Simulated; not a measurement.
# Cu2O (Cuprite): G0W0 on DFT+U starts

Wanted: the sensitivity of G0W0 for Cu2O (Cuprite) to the U on Cu d.

Program: an electronic-structure code. Level of theory: G0W0 on a series of starts, plane waves, PAW. Results are calculated unless marked as measured.

The database entry behind the starting cell differs from later determinations by our own check (0.1 to 0.3 % short, probably kX units), so it need not match the best structure at ambient conditions.

In doubt: one-shot GW on d or f shells is unsure, so the values of those runs are not to be relied on.

**1. The structure**

Symmetry: Pn-3m, No. 224, cubic system. Conventional cell: a = 4.260 Å, b = 4.260 Å, c = 4.260 Å, α = 90.00°, β = 90.00°, γ = 90.00°. Cu has 2 O at 1.84 Å nearest. Nearest to O lie 4 Cu at 1.84 Å. Farther neighbours and most contacts between anions are not listed.

As a file:

```cif
data_structure
_symmetry_space_group_name_H-M 'Pn-3m:1'
_symmetry_Int_Tables_number 224
_cell_length_a 4.2600
_cell_length_b 4.2600
_cell_length_c 4.2600
_cell_angle_alpha 90.000
_cell_angle_beta 90.000
_cell_angle_gamma 90.000
_cell_volume 77.31
loop_
_atom_site_label
_atom_site_type_symbol
_atom_site_symmetry_multiplicity
_atom_site_Wyckoff_symbol
_atom_site_fract_x
_atom_site_fract_y
_atom_site_fract_z
_atom_site_occupancy
Cu1 Cu 4 b 0.25000 0.25000 0.25000 1
O1 O 2 a 0.00000 0.00000 0.00000 1
```

The cell and positions come from the Crystallography Open Database and are kept as given unless a step says otherwise. The default PAW set here is soft_2. Its files were made with PBE.

**2. Start LDA**

Now the one-shot GW correction: screening in the RPA, then the self-energy of the levels asked for.

This step: G0W0 on LDA, plane waves, PAW.

input.yaml

```yaml
crystal:
  lattice:
    - [4.26, 0.0, 0.0]
    - [0.0, 4.26, 0.0]
    - [0.0, 0.0, 4.26]
  atoms:
    - { symbol: Cu, position: [0.25, 0.25, 0.25] }
    - { symbol: Cu, position: [0.25, 0.75, 0.75] }
    - { symbol: Cu, position: [0.75, 0.75, 0.25] }
    - { symbol: Cu, position: [0.75, 0.25, 0.75] }
    - { symbol: O, position: [0.0, 0.0, 0.0] }
    - { symbol: O, position: [0.5, 0.5, 0.5] }
kpoints:
  mp_grid: { grid: [4, 4, 4] }
hamiltonian:
  xc: lda
scf:
  occupations: { method: fixed }
gw:
  n_empty_bands: 322
  ecut_chi: 150
  qp_bands: [v2, c2]
  qp_kpoints: band_edges
  screening: { model: contour_deformation }
```

Started as:

```sh
dft run input.yaml --threads 3 --pin off --max-ram 64512MiB --backend cuda --events-out ev --progress --plain --runs-dir out --devices 1 --max-vram 24GiB  # rebuilt from the run's record
```

Numbers of over 12 decimals in the logs are rounded to 6 here.

The log of the run:

```text
GPUs: using 1 of 1 available (devices: 1).
Engine: dft, x86_64-unknown-linux-gnu
Pseudopotentials: kind: paw
Pseudopotential: Cu, paw, valence charge 19, recommended cutoff 420 eV (normal), Cu.paw
Pseudopotential: O, paw, valence charge 6, recommended cutoff 420 eV (normal), O.paw
Functional definition: SPW92
  exchange = slater_x
  correlation = pw_c
device memory: the entry about to start is reckoned to put 1.6 GiB on a device that reports 73.8 GiB free (of which the cap on the GPU budget leaves the run 24.0 GiB)
GPU FFT provider: cuFFT
GPU libraries: cuBLAS 13.8.2, cuFFT 12.4.0, cuSOLVER 12.3.4
Crystal: 6 atoms, lattice volume = 77.309 Å³
Basis set: ecut = 420 eV, 1503 PW (Γ)
Bands: 53, of which v1, the nominal top of the filled ones, is band 44 counted from 1 (43 counted from 0)
Symmetry: 48 space group operations
Space group: Pn-3m (ITA 224), of the structure as read, at distance tolerance 4.3e-5 Å
k-points: 10 of 64
Non-local potential: Cu, projectors of the file, l = 0: 3, l = 1: 2, l = 2: 3, l = 3: 1
Non-local potential: O, projectors of the file, l = 0: 2, l = 1: 2, l = 2: 1
PAW form: soft (Blöchl's): semilocal exchange-correlation on the pseudo side does not see the compensation charge
PAW frozen core: Cu, regenerated for the run's functional, and the local potential with it (the file was generated under x = pbe(κ = 0.804, μ = 0.219515), c = pbe(β = 0.066725))
PAW frozen core: O, regenerated for the run's functional, and the local potential with it (the file was generated under x = pbe(κ = 0.804, μ = 0.219515), c = pbe(β = 0.066725))
PAW one-centre angular grid: Cu, 590 points (default); XC on 64 Gauss nodes
PAW one-centre angular grid: O, 110 points (default); XC on 64 Gauss nodes
Initial density: superposition of atomic densities (neutral atoms: chi_scale 0, normalization atom), corrected by the library's trained network
Initial wavefunctions: pseudopotential atomic-orbital guess
GPU buffer pool allocated for 27000 grid points (all kernels)
GPU transforms: local potential and band sums: pruned to the plane-wave sphere, on 30×30×30
Functional: x = slater, c = lda
SCF iter   1: F=—  HF=-27330.521978 eV  |F-HF|=—  |Δ(HF+E_count)|=         —  Δρ=2.32e-2  dr2=2.48e-1  ethr=1.77e-3  ⟨swp⟩=4.8  Hψ=1717  notcnv=0  defer=61
preconditioner: auto → Resta (q_TF=auto, 2.788 Å⁻¹)  ε∞=11.2  [insulator: Δε(μ)=0.528 eV  Ē_g=9.880 eV  n_scr=26 (ndim 8)  ℏωp=31.6 eV  f_vac=0.023  ε∞_Penn≈11.2]
SCF iter   2: F=—  HF=-27330.482904 eV  |F-HF|=—  |Δ(HF+E_count)|=   3.91e-2  Δρ=1.11e-2  dr2=5.59e-2  ethr=2.82e-4  ⟨swp⟩=2.0  Hψ=898  notcnv=0  defer=63
SCF iter   3: F=—  HF=-27330.462565 eV  |F-HF|=—  |Δ(HF+E_count)|=   2.03e-2  Δρ=5.08e-3  dr2=9.51e-3  ethr=6.35e-5  ⟨swp⟩=2.1  Hψ=885  notcnv=0  defer=65
SCF iter   4: F=—  HF=-27330.460784 eV  |F-HF|=—  |Δ(HF+E_count)|=   1.78e-3  Δρ=1.80e-3  dr2=1.21e-3  ethr=1.08e-5  ⟨swp⟩=2.2  Hψ=715  notcnv=0  defer=66
SCF iter   5: F=—  HF=-27330.460429 eV  |F-HF|=—  |Δ(HF+E_count)|=   3.54e-4  Δρ=2.92e-4  dr2=4.89e-5  ethr=1.37e-6  ⟨swp⟩=2.3  Hψ=663  notcnv=0  defer=40
SCF iter   6: F=—  HF=-27330.460432 eV  |F-HF|=—  |Δ(HF+E_count)|=   2.49e-6  Δρ=4.85e-5  dr2=1.30e-6  ethr=5.55e-8  ⟨swp⟩=2.0  Hψ=749  notcnv=0  defer=30
SCF iter   7: F=—  HF=-27330.460432 eV  |F-HF|=—  |Δ(HF+E_count)|=   1.35e-7  Δρ=2.55e-5  dr2=2.85e-7  ethr=1.47e-9  ⟨swp⟩=2.0  Hψ=901  notcnv=0  defer=30
SCF iter   8: F=-27330.460432 eV  HF=-27330.460432 eV  |F-HF|=3.14e-9  |Δ(HF+E_count)|=   6.67e-8  Δρ=3.90e-6  dr2=1.09e-8  ethr=1.14e-10  ⟨swp⟩=8.2  Hψ=1678  notcnv=0
SCF 1 converged in 8 iterations: F = -27330.460432 eV  dr2 = 1.09e-8
[...]
device memory: the entry about to start is reckoned to put 2.0 GiB on a device that reports 72.3 GiB free (of which the cap on the GPU budget leaves the run 24.0 GiB)
NSCF: frozen V_eff on 10 k-points
[...]
device memory: the entry about to start is reckoned to put 4.3 GiB on a device that reports 70.9 GiB free (of which the cap on the GPU budget leaves the run 24.0 GiB)
NSCF: frozen V_eff on 10 k-points
G₀W₀ screening: q 1/10
[... further progress lines ...]
SCF converged after 8 iterations
Free energy (F): -27330.460432 eV
Harris-Foulkes:  -27330.460432 eV  (|F-HF|=3.14e-9)
Internal energy: -27330.460432 eV  (E = F + TS)
E sigma→0 (E₀):  -27330.460432 eV
Fermi energy:    10.541235 eV
--- Per-component energies (eV) ---
  E_band       = -1853.290194
  E_kinetic    = 1543.508763
  E_local      = -19745.503798  (includes V_loc(G=0)·N_el)
  E_nonlocal   = 1695.373587
  E_hartree    = 8597.342182
  E_xc         = -493.469391
  E_vxc        = -638.327288  (∫ρ·V_xc dr)
  E_paw        = -6679.450967  (= ΣΔE_a)
  E_vpaw       = -1903.035078  (= ΣTr[D̂ρ^β])
  E_aug_tail   = 0.005858  (compensation charges beyond the density's cutoff)
  E_ewald      = -12250.259150
  E_core_change = 1.992483  (= ΣΔE_core)
  E_smearing   = -0.000000  (= −TS)
  E_closure    = -0.000000  (closes the sum)
  Σ components = -27330.460432   (vs F -27330.460432, Δ=0.00e0)
--- Band table (eV; the first three rows and the last of 10) ---
  k-point 0: bands = [... 40 lower, 8.9894, 10.5412, 10.5412, 10.5412, 11.0787, 11.7399, 11.7399, 18.3858, ... 5 higher]
  k-point 1: bands = [... 40 lower, 8.9992, 9.1719, 10.3877, 10.3877, 11.6062, 12.6618, 13.1196, 17.4903, ... 5 higher]
  k-point 2: bands = [... 40 lower, 9.3586, 9.3586, 10.1325, 10.1325, 12.7987, 12.7987, 14.7433, 14.7433, ... 5 higher]
  k-point 9: bands = [... 40 lower, 9.5258, 9.9741, 9.9741, 9.9741, 12.9559, 12.9559, 12.9559, 15.3829, ... 5 higher]
--- G₀W₀: contour deformation, 8 samples at zero and on the imaginary axis and 2 off it, 64 q-points, 322 empty bands' worth ---
  eigenvalues of the whole cell's RPA ε∞ on this k-mesh (on a slab, of 1 + 4πα/V) = 11.3686, 11.3686, 11.3686; static W/v taken at q = 0 is 0.087961
  bands read: the sum over 366 bands ends inside a degenerate multiplet in 2 slots, whose members it reads at an even weight; the widest, k=9: bands 365 to 367 (counted from 1) at 2/3 each
  gw.qp_kpoints: band_edges: 8 of 10 stored k-points solved, in 1 pass; an edge of the gap read off the rows below is read off those points alone
    valence top: of the k-points left out ik 4 came nearest to being solved in a further pass, in band 43 (counted from 1, as in the quasiparticle table): it holds the edge there only if its correction is more favourable than any solved in that band by at least 0.384 eV; those differ by 0.237 eV
    conduction bottom: of the k-points left out ik 4 came nearest to being solved in a further pass, in band 46 (counted from 1, as in the quasiparticle table): it holds the edge there only if its correction is more favourable than any solved in that band by at least 1.150 eV; those differ by 0.430 eV
    ik  band        ε_KS         Σx   Σc(E_QP)       V_xc       Z   E_QP_lin       E_QP  E_QP is
     0    43     10.5412   -41.0392     6.2942   -34.7248  0.6595    10.5211    10.5211  root
     0    44     10.5412   -41.0392     6.2942   -34.7248  0.6595    10.5211    10.5211  root
     0    45     11.0787   -31.0390    -1.5611   -33.4256  0.6769    11.9249    11.9043  root
     0    46     11.7399    -6.9296    -3.6277   -10.8428  0.7701    12.0275    12.0253  root
     1    43     10.3877   -40.7790     6.2806   -34.4873  0.6564    10.3766    10.3766  root
     1    44     10.3877   -40.7790     6.2806   -34.4873  0.6564    10.3766    10.3766  root
     1    45     11.6062   -28.2349    -2.0885   -31.1167  0.6843    12.4215    12.3994  root
     1    46     12.6618   -10.1361    -3.3304   -13.7890  0.7558    12.9875    12.9843  root
     2    43     10.1325   -40.2778     6.1065   -34.1925  0.6509    10.1537    10.1537  root
     2    44     10.1325   -40.2778     6.1065   -34.1925  0.6509    10.1537    10.1537  root
     2    45     12.7987   -23.9170    -2.8564   -27.4888  0.6840    13.5374    13.5141  root
     2    46     12.7987   -23.9170    -2.8564   -27.4888  0.6840    13.5374    13.5141  root
     3    43      9.9631   -40.4160     6.6561   -33.7108  0.6484     9.9139     9.9140  root
     3    44     10.2535   -40.3775     6.2373   -34.1350  0.6539    10.2483    10.2483  root
[...]
8    46     13.8110   -14.1839    -3.7499   -18.4610  0.7102    14.3528    14.3382  root
     9    43      9.9741   -41.5416     7.1227   -34.3285  0.6464     9.8832     9.8836  root
     9    44      9.9741   -41.5416     7.1227   -34.3285  0.6464     9.8832     9.8836  root
     9    45     12.9559    -9.2536    -3.8804   -13.5911  0.7473    13.4210    13.4131  root
     9    46     12.9559    -9.2536    -3.8804   -13.5911  0.7473    13.4210    13.4131  root
```

Wall time 13 s (1 × NVIDIA H100 80GB HBM3 (shared by 3 runs) with 3 threads of AMD EPYC 7R13 (Zen 3), shared host); peak memory 1.4 GiB; 19 s of CPU time.

In the SCF lines HF is the Harris–Foulkes energy and dr2 the Hartree energy of the density residual, in eV; the loop may stop once dr2 is under the threshold and the program's other checks hold. Hψ counts applications of the Hamiltonian.

Numbers from this step:

* bands summed: 366
* RPA ε∞ on this mesh (eigenvalues): 11.37, 11.37, 11.37
* plane waves in the screening matrix: 341
* q-points in the mesh: 64
* G0W0 gap on the mesh: 1.383 eV
* k of the valence top: 0, 0, 0
* k of the conduction bottom: 0, 0, 0
* starting gap on the mesh: 0.5375 eV
* Z at the valence top: 0.6595
* Z at the conduction bottom: 0.6769
* least direct G0W0 gap on the computed points: 1.383 eV

The gap on the mesh goes from 0.54 eV to 1.38 eV, a correction of +0.85 eV. Between the two edge states, bare exchange in place of the xc potential would open the gap by 8.70 eV, and correlation takes back 7.86 eV.

**3. Start LDA+U(Cu-d,1)**

A Hubbard term shifts the chosen shell in the start, and with it the screening and the orbitals.

This step: G0W0 on LDA+U, plane waves, PAW.

Changes to input.yaml since step 2:

```diff
@@ -16,2 +16,3 @@
   xc: lda
+  hubbard: { sites: [{ species: Cu, l: d, u_eff: 1.0 }] }
 scf:
```

The log of the run:

```text
Cu: projections on atomic orbitals take those of the free atom [Ne] 3s2 3p6 3d10 4s1, of charge +0.00 (hamiltonian.pseudopotentials.projection_atoms); the dataset's partial waves leave at most 2.0e-6 of an orbital's norm unspanned inside its sphere
O: projections on atomic orbitals take those of the free atom [He] 2s2 2p4, of charge +0.00 (hamiltonian.pseudopotentials.projection_atoms); the dataset's partial waves leave at most 1.9e-8 of an orbital's norm unspanned inside its sphere
GPUs: using 1 of 1 available (devices: 1).
[...]
GPU FFT provider: cuFFT
GPU libraries: cuBLAS 13.8.2, cuFFT 12.4.0, cuSOLVER 12.3.4
Crystal: 6 atoms, lattice volume = 77.309 Å³
Basis set: ecut = 420 eV, 1503 PW (Γ)
Bands: 53, of which v1, the nominal top of the filled ones, is band 44 counted from 1 (43 counted from 0)
Symmetry: 48 space group operations
[...]
k-points: 10 of 64
[...]
GPU buffer pool allocated for 27000 grid points (all kernels)
[...]
Occupation matrices written to <dir>
[...]
0    43     10.3586   -40.6833     6.1104   -34.6753  0.6708    10.4608    10.4611  root
     0    44     10.3586   -40.6833     6.1104   -34.6753  0.6708    10.4608    10.4611  root
     0    45     10.9685   -30.5772    -1.6083   -33.1450  0.6886    11.9504    11.9280  root
     0    46     11.7405    -6.8569    -3.6532   -10.8255  0.7776    12.0581    12.0559  root
     1    43     10.2046   -40.4090     6.0922   -34.4281  0.6677    10.3155    10.3159  root
     1    44     10.2046   -40.4090     6.0922   -34.4281  0.6677    10.3155    10.3159  root
     1    45     11.5185   -27.7302    -2.1327   -30.7722  0.6954    12.4513    12.4278  root
     1    46     12.6606    -9.8434    -3.4024   -13.6025  0.7643    13.0205    13.0173  root
[...]
9    43      9.7486   -40.8961     6.8181   -34.1258  0.6589     9.7965     9.7966  root
     9    44      9.7486   -40.8961     6.8181   -34.1258  0.6589     9.7965     9.7966  root
     9    45     12.9546    -9.1975    -3.8895   -13.5788  0.7542    13.4538    13.4464  root
     9    46     12.9546    -9.1975    -3.8895   -13.5788  0.7542    13.4538    13.4464  root
[key lines of the parts left out:]
SCF converged after 9 iterations
Free energy (F): -27329.878961 eV
Fermi energy:    10.358615 eV
```

It took 9.7 s on 1 × NVIDIA H100 80GB HBM3 (shared by 3 runs) with 3 threads; peak memory 1.4 GiB.

This step gave:

```yaml
bands_summed: 366
rpa_eps_infinity_on_this_mesh_eigenvalues: 9.859, 9.859, 9.859
plane_waves_in_the_screening_matrix: 341
q_points_in_the_mesh: 64
g0w0_gap_on_the_mesh: 1.467 eV
k_of_the_valence_top: 0, 0, 0
k_of_the_conduction_bottom: 0, 0, 0
starting_gap_on_the_mesh: 0.6099 eV
z_at_the_valence_top: 0.6708
z_at_the_conduction_bottom: 0.6886
least_direct_g0w0_gap_on_the_computed_points: 1.467 eV
```

Against the run with 4×4×4 mesh, 322 empty bands, screening to 150 eV on LDA, the gap moves by +0.08 eV, while the start moved by +0.07 eV.

**4. Start LDA+U(Cu-d,2)**

Changes to input.yaml since step 3:

```diff
@@ -16,3 +16,3 @@
   xc: lda
-  hubbard: { sites: [{ species: Cu, l: d, u_eff: 1.0 }] }
+  hubbard: { sites: [{ species: Cu, l: d, u_eff: 2.0 }] }
 scf:
```

The log of the run:

```text
[...]
GPUs: using 1 of 1 available (devices: 1).
[...]
GPU FFT provider: cuFFT
GPU libraries: cuBLAS 13.8.2, cuFFT 12.4.0, cuSOLVER 12.3.4
Crystal: 6 atoms, lattice volume = 77.309 Å³
Basis set: ecut = 420 eV, 1503 PW (Γ)
Bands: 53, of which v1, the nominal top of the filled ones, is band 44 counted from 1 (43 counted from 0)
Symmetry: 48 space group operations
[...]
k-points: 10 of 64
[...]
1    46     12.6599    -9.5934    -3.4627   -13.4450  0.7717    13.0521    13.0488  root
[...]
9    43      9.5298   -40.2628     6.5447   -33.8989  0.6703     9.7094     9.7105  root
     9    44      9.5298   -40.2628     6.5447   -33.8989  0.6703     9.7094     9.7105  root
     9    45     12.9533    -9.1431    -3.8988   -13.5670  0.7600    13.4855    13.4784  root
     9    46     12.9533    -9.1431    -3.8988   -13.5670  0.7600    13.4855    13.4784  root
[key lines of the parts left out:]
SCF converged after 9 iterations
Free energy (F): -27329.327591 eV
Fermi energy:    10.176620 eV
```

Elapsed: 13 s, on 1 × NVIDIA H100 80GB HBM3 (shared by 3 runs) with 3 threads; peak memory 1.4 GiB.

Numbers from this step:

```yaml
bands_summed: 366
rpa_eps_infinity_on_this_mesh_eigenvalues: 8.804, 8.804, 8.804
plane_waves_in_the_screening_matrix: 341
g0w0_gap_on_the_mesh: 1.545 eV
k_of_the_valence_top: 0, 0, 0
k_of_the_conduction_bottom: 0, 0, 0
starting_gap_on_the_mesh: 0.6783 eV
least_direct_g0w0_gap_on_the_computed_points: 1.545 eV
```

Against the run with 4×4×4 mesh, 322 empty bands, screening to 150 eV on LDA+U(Cu-d,1), the gap moves by +0.08 eV, while the start moved by +0.07 eV.

**5. Start LDA+U(Cu-d,6)**

Changes to input.yaml since step 4:

```diff
@@ -16,3 +16,3 @@
   xc: lda
-  hubbard: { sites: [{ species: Cu, l: d, u_eff: 2.0 }] }
+  hubbard: { sites: [{ species: Cu, l: d, u_eff: 6.0 }] }
 scf:
```

The log of the run:

```text
[...]
GPUs: using 1 of 1 available (devices: 1).
[...]
GPU FFT provider: cuFFT
GPU libraries: cuBLAS 13.8.2, cuFFT 12.4.0, cuSOLVER 12.3.4
Crystal: 6 atoms, lattice volume = 77.309 Å³
Basis set: ecut = 420 eV, 1503 PW (Γ)
Bands: 53, of which v1, the nominal top of the filled ones, is band 44 counted from 1 (43 counted from 0)
Symmetry: 48 space group operations
[...]
k-points: 10 of 64
[...]
1    46     12.6602    -8.8604    -3.6294   -12.9954  0.7931    13.1697    13.1658  root
[...]
9    43      8.7133   -37.7806     5.6718   -32.7368  0.7074     9.3329     9.3413  root
     9    44      8.7133   -37.7806     5.6718   -32.7368  0.7074     9.3329     9.3413  root
     9    45     12.9500    -8.9443    -3.9335   -13.5256  0.7770    13.6051    13.5978  root
     9    46     12.9500    -8.9443    -3.9335   -13.5256  0.7770    13.6051    13.5978  root
[key lines of the parts left out:]
SCF converged after 9 iterations
Free energy (F): -27327.407041 eV
Fermi energy:    9.457342 eV
```

Run time: 15 s. Hardware: 1 × NVIDIA H100 80GB HBM3 (shared by 3 runs) with 3 threads; peak memory 1.4 GiB; 25 s of CPU time.

This step gave:

* bands summed: 366
* RPA ε∞ on this mesh (eigenvalues): 6.531, 6.531, 6.531
* plane waves in the screening matrix: 341
* G0W0 gap on the mesh: 1.811 eV
* k of the valence top: 0, 0, 0
* k of the conduction bottom: 0, 0, 0
* starting gap on the mesh: 0.9276 eV
* least direct G0W0 gap on the computed points: 1.811 eV

Against the run with 4×4×4 mesh, 322 empty bands, screening to 150 eV on LDA+U(Cu-d,2), the gap moves by +0.27 eV, while the start moved by +0.25 eV.

**6. The series**

All with 4×4×4 mesh, 322 empty bands, screening to 150 eV. Times are wall times on 1 × NVIDIA H100 80GB HBM3 (shared by 3 runs) with 3 threads of AMD EPYC 7R13 (Zen 3), shared host, good to a factor of about two.

| U on Cu d (eV) | starting gap (eV) | G0W0 gap (eV) | shift (eV) | mean RPA ε∞ | time |
| --- | --- | --- | --- | --- | --- |
| 0 | 0.54 | 1.38 | +0.85 | 11.37 | 13 s |
| 1 | 0.61 | 1.47 | +0.86 | 9.86 | 9.7 s |
| 2 | 0.68 | 1.54 | +0.87 | 8.80 | 13 s |
| 6 | 0.93 | 1.81 | +0.88 | 6.53 | 15 s |

**7. Summary of results**

```json
{"LDA": "start 0.54 eV, G0W0 1.38 eV", "LDA+U(Cu-d,1)": "start 0.61 eV, G0W0 1.47 eV", "LDA+U(Cu-d,2)": "start 0.68 eV, G0W0 1.54 eV", "LDA+U(Cu-d,6)": "start 0.93 eV, G0W0 1.81 eV", "known limits": "not at the basis limit; d shell near the gap, gap tends to lie low; coarse k mesh"}
```

**Reading.** From 0 to 6 eV the starting gap changes by +0.39 eV and the G0W0 gap by +0.43 eV, while the mean ε∞ goes from 11.37 to 6.53. The correction stays positive over the whole series, so no start here reproduces itself. Bands and cutoff are finite, so the gap is not at the basis limit. The miss can reach some tenths of an eV and take either sign; the mesh is an error of its own. The 4×4×4 mesh is coarse for this cell (its supercell is 17 Å along the shortest edge). The RPA ε∞ on it, from the LDA start, is 11.37; such meshes misread the long-range screening, most where the gap is narrow. A d shell, filled or nearly so, lies near the gap. One-shot GW converges very slowly in bands there, not always from below, and on a semilocal start the gap tends to come out low; starts rich in exact exchange can overshoot instead.

[Paths, hosts, dates, memory and timing lines, banners, echoed tables and standing remarks are left out of the program output.]

[Logs are printed without paths, hosts, clocks, repeated set-up lines and the standing remarks that a program may print on its own settings, such as how far it seeks lower states.]

[Runs of the session that timed out or met a known fault of the program may be left out.]

[Cells called generated may have been cut or substituted from an entry of the Crystallography Open Database or the Materials Project.]

[Hosts, paths, dates, database ids (printed as entryN), source tags and the programs' standing remarks are cut or masked in the printed files.]
